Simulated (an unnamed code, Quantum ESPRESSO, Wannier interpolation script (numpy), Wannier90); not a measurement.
# Spin Hall response of SnS, part 2 of 2

Aim: the intrinsic spin Hall conductivity of SnS and its change with filling.

unnamed code; PBE, plane waves, spinors with spin–orbit coupling; Wannier interpolation.

So far. Step 3 (Topological invariants): These indices vanish; phases protected by mirrors or rotations are not tested by them. Step 4 (The Wannier set): The run wrote the overlaps, projections and energies for the next step.

**6. Another try**

Level of this step: Wannier interpolation of PBE plane-wave DFT on spinors with spin-orbit coupling, PAW potentials; rigid bands, intrinsic parts (Wannier interpolation script (numpy)).

One choice of the model is changed to see whether the results hang on it: no averaging over the point group.

File berry.in:

```
seed = w
model = projections
fermi_energy = 2.65185
temperature = 300
threads = 4
meshes = 18 18 18
outer_window = -11.64 12.34
frozen_window = -11.64 5.43
subspace_iterations = 15
spread_steps = 150
start = atomic
broadening = 0.1
symmetrise = false
reduce_mesh = false
bands_file = bands.tsv
path = 0 0 0  0 0.5 0.5  0 0.50821012 0.49178988  0 0.49178988 -0.49178988  0 0 0  0.5 0 0
check_window = 2.28
```

Started as:

```console
$ python berry.py berry.in
```

Output:

```text
Wannier interpolation of Berry-phase quantities

 bands 74, functions 32, k-points 27 (3 3 3), neighbours 8
 states in the outer window: 50 to 53; frozen: 22 to 28
 subspace: Omega_I = 47.6928 A^2 after 15 iterations; least singular value of the projections 3.49e-01; spread descent 119 steps; share on the trial orbitals 0.9862
 total spread 59.8114 A^2
   n      centre (A)                     spread (A^2)
   1    1.1435   -1.4457    2.3762     2.2298
   2    1.1435   -1.4457    2.3762     2.2298
   3    9.8716    1.4456    2.3762     2.2298
   4    9.8716    1.4457    2.3762     2.2298
   5    1.3641   -1.4456    3.6237     2.0177
   6    1.3641   -1.4456    3.6237     2.0177
[...]
sums are averaged over 1 operations of the point group (0 with time reversal)

 bands on the path within 2.28 eV of the Fermi level: miss against the run's own, r.m.s. 60.0 meV, largest 185 meV (687 levels)
 model ready after 4 s

 anomalous Hall conductivity at the Fermi level (S/cm)
   mesh            T = 0: yz          zx          xy    |  T: yz          zx          xy       seconds   points summed
   18   18   18          0.0         0.0         0.0  |         0.0         0.0         0.0       3.4      5832
 mesh 18 18 18: spin Hall z:xy x:yz y:zx       0.0       0.3      -0.4; orbital     122.6     190.7     139.3; Nernst   0.000   0.000   0.000
 largest part removed by the averaging on the shifted mesh 18 18 18 (noise of model and mesh): ahc 0, shc 0, ohc 0

 at the Fermi level, T = 300 K: states below 20.000, density of states 0.000 /eV a cell
[...]
plasma energies xx yy zz (eV):    0.000    0.000    0.000
[...]
spin Hall conductivity ((hbar/e) S/cm); rows current, columns field
   x         0.0        0.0       -0.1
             0.0        0.0        0.3
             0.0       -0.7        0.0
   y         0.0        0.0        0.3
             0.0        0.0       -0.1
            -0.4        0.0        0.0
   z         0.0        0.0        0.0
             0.0        0.0        0.0
             0.0        0.0        0.0
 orbital (atom-centred) Hall conductivity ((hbar/e) S/cm); rows current, columns field
   x         0.0        0.0        1.1
             0.0        0.0      190.7
             0.7     -234.4        0.0
   y         0.0        0.0     -112.7
             0.0        0.0       -0.6
           139.3       -1.3        0.0
   z         1.2      122.6        0.0
          -141.1       26.1        0.0
             0.0        0.0        1.3
[...]
done after 7 s
```

Wall time 7.6 s (4 threads of Arm Neoverse V2, shared host); peak memory 0.19 GiB; 18 s of CPU time.

Read from the output:

```yaml
gauge_invariant_spread: 47.69 Å²
miss_along_the_path_near_the_fermi_energy_r_m_s: 0.06002 eV
miss_along_the_path_near_the_fermi_energy_largest: 0.1851 eV
total_spread: 59.81 Å²
```

The miss along the path goes from 60 to 60 meV r.m.s. That is beyond the limits, so its sums don't count.

**7. A changed input**

One choice of the model is changed to see whether the results hang on it: a higher frozen window.

berry.in: that of step 6 with these lines changed.

```diff
@@ -5,5 +5,5 @@
 threads = 4
-meshes = 18 18 18
+meshes = 18 18 18  36 36 36
+reduce_mesh = true
 outer_window = -11.64 12.34
-frozen_window = -11.64 5.43
 subspace_iterations = 15
@@ -12,4 +12,3 @@
 broadening = 0.1
-symmetrise = false
-reduce_mesh = false
+frozen_window = -11.64 6.14
 bands_file = bands.tsv
```

Started as:

```console
$ python berry.py berry.in
```

Output:

```text
Wannier interpolation of Berry-phase quantities

 bands 74, functions 32, k-points 27 (3 3 3), neighbours 8
 states in the outer window: 50 to 53; frozen: 26 to 30
 subspace: Omega_I = 50.1289 A^2 after 15 iterations; least singular value of the projections 3.49e-01; spread descent 100 steps; share on the trial orbitals 0.9811
 total spread 63.3119 A^2
   n      centre (A)                     spread (A^2)
   1    1.1554   -1.4456    2.3626     2.3968
   2    1.1554   -1.4456    2.3626     2.3968
   3    9.8598    1.4456    2.3626     2.3968
   4    9.8598    1.4456    2.3626     2.3968
   5    1.3885   -1.4456    3.6326     2.0352
   6    1.3885   -1.4456    3.6326     2.0352
[...]
sums are averaged over 8 operations of the point group (4 with time reversal)

 bands on the path within 2.28 eV of the Fermi level: miss against the run's own, r.m.s. 62.3 meV, largest 207 meV (685 levels)
 model ready after 3 s

 anomalous Hall conductivity at the Fermi level (S/cm)
   mesh            T = 0: yz          zx          xy    |  T: yz          zx          xy       seconds   points summed
   18   18   18          0.0         0.0         0.0  |         0.0         0.0         0.0       3.4      5832
   36   36   36          0.0         0.0         0.0  |         0.0         0.0         0.0       4.8      8127
 mesh 18 18 18: spin Hall z:xy x:yz y:zx      -1.6      -1.0       0.1; orbital     112.7     193.8     143.3; Nernst   0.000   0.000   0.000
 mesh 36 36 36: spin Hall z:xy x:yz y:zx      -1.6      -1.0       0.1; orbital     112.7     193.8     143.3; Nernst   0.000   0.000   0.000
 largest part removed by the averaging on the shifted mesh 18 18 18 (noise of model and mesh): ahc 0, shc 0, ohc 28

 at the Fermi level, T = 300 K: states below 20.000, density of states 0.000 /eV a cell
[...]
plasma energies xx yy zz (eV):    0.000    0.000    0.000
[...]
spin Hall conductivity ((hbar/e) S/cm); rows current, columns field
   x         0.0        0.0        0.0
             0.0        0.0       -1.0
             0.0        0.2        0.0
   y         0.0        0.0       -0.6
             0.0        0.0        0.0
             0.1        0.0        0.0
   z         0.0       -1.6        0.0
             1.7        0.0        0.0
             0.0        0.0        0.0
 orbital (atom-centred) Hall conductivity ((hbar/e) S/cm); rows current, columns field
   x         0.0        0.0        0.0
             0.0        0.0      193.8
             0.0     -235.9        0.0
   y         0.0        0.0     -112.1
             0.0        0.0        0.0
           143.3        0.0        0.0
   z         0.0      112.7        0.0
          -140.3        0.0        0.0
             0.0        0.0        0.0
[...]
done after 12 s
```

Run time: 12 s. Hardware: 4 threads; peak memory 0.2 GiB.

This step gave:

- gauge-invariant spread: 50.13 Å²
- miss along the path near the Fermi energy, r.m.s.: 0.06234 eV
- miss along the path near the Fermi energy, largest: 0.2073 eV
- total spread: 63.31 Å²

The miss along the path goes from 60 to 62 meV r.m.s. That is beyond the limits, so its sums don't count.

**8. Outcome**

```
Hall conductivities : none obtained
```

**Reading.** No Hall value is taken from this chain: the model missed its limits, as told above.

[Logs and program files are shortened in this print: banners, set-up blocks, solver, clock and traceback lines can be left out without a mark of their own.]

[Logs are printed without paths, hosts, clocks, repeated set-up lines and the standing remarks that a program may print on its own settings, such as how far it seeks lower states.]

[Hosts, paths, dates, database ids (printed as entryN), source tags and the programs' standing remarks are cut or masked in the printed files.]

[Where a cell is said to come from a database of computed structures, the database is the Materials Project.]

[Lattice constants of own cells that a recipe calls measured were typed without a cited source.]

[This study's Quantum ESPRESSO runs used version 7.5.]
